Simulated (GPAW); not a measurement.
Two runs on SiO2 (Quartz).

```cif
data_structure
_symmetry_space_group_name_H-M 'P 1'
_symmetry_Int_Tables_number 1
_cell_length_a 4.9158
_cell_length_b 4.9158
_cell_length_c 5.4091
_cell_angle_alpha 90.000
_cell_angle_beta 90.000
_cell_angle_gamma 120.000
_cell_volume 113.20
loop_
_atom_site_label
_atom_site_type_symbol
_atom_site_fract_x
_atom_site_fract_y
_atom_site_fract_z
_atom_site_occupancy
Si1 Si 0.53030 0.00000 0.33333 1
Si2 Si 0.00000 0.53030 0.66667 1
Si3 Si 0.46970 0.46970 0.00000 1
O4 O 0.14620 0.41420 0.88100 1
O5 O 0.58580 0.73200 0.21433 1
O6 O 0.26800 0.85380 0.54767 1
O7 O 0.41420 0.14620 0.11900 1
O8 O 0.73200 0.58580 0.78567 1
O9 O 0.85380 0.26800 0.45233 1
```

The cell and positions come from the Crystallography Open Database and are kept as given unless a step says otherwise.

The first (GPAW, G0W0 on PBE, PAW, 3×3×4 mesh, 119 bands, screening to 60 eV, Godby-Needs plasmon pole) moved the gap on the mesh from 6.03 eV to 8.71 eV.

**Question.** What gap does the second give (GPAW, G0W0 on PBE, extrapolated in the cutoff, PAW, 3×3×4 mesh, screening to 100 eV, Godby-Needs plasmon pole)?

9.04 eV, that is +0.32 eV from the first. 

These stock PAW sets were not made for GW.

In the G0W0, extrapolated in the cutoff run levels were corrected at 2 k points alone, so a gap called «on the mesh» is the least over those, and an edge elsewhere would be missed.

Measured cost of this study's runs, whether or not they are used above (GPAW, PBE, SiO2, 9 atoms, cutoff 600 eV), all on 4 MPI ranks of Intel Xeon Platinum 8375C at 2.90GHz (Ice Lake), shared host:

| run | k-mesh | bands | screening cutoff | frequencies | wall time |
| --- | --- | --- | --- | --- | --- |
| SCF | 6×6×4 | – | – | – | 64 s |
| states at fixed density | 3×3×4 | 267 | – | – | 3.9 min |
| G0W0 | 3×3×4 | 119 | 60 eV | plasmon pole | 2.6 min |
| G0W0 | 3×3×4 | – | 100 eV | plasmon pole | 9.2 min |

Each time is that of one step. Some steps read the files of earlier runs, which need not all be listed here.

[Paths, hosts, dates, memory and timing lines, banners, echoed tables and standing remarks are left out of the program output.]

[Logs are printed without paths, hosts, clocks, repeated set-up lines and the standing remarks that a program may print on its own settings, such as how far it seeks lower states.]

[Runs of the session that timed out or met a known fault of the program may be left out.]

[Hosts, paths, dates, database ids (printed as entryN), source tags and the programs' standing remarks are cut or masked in the printed files.]
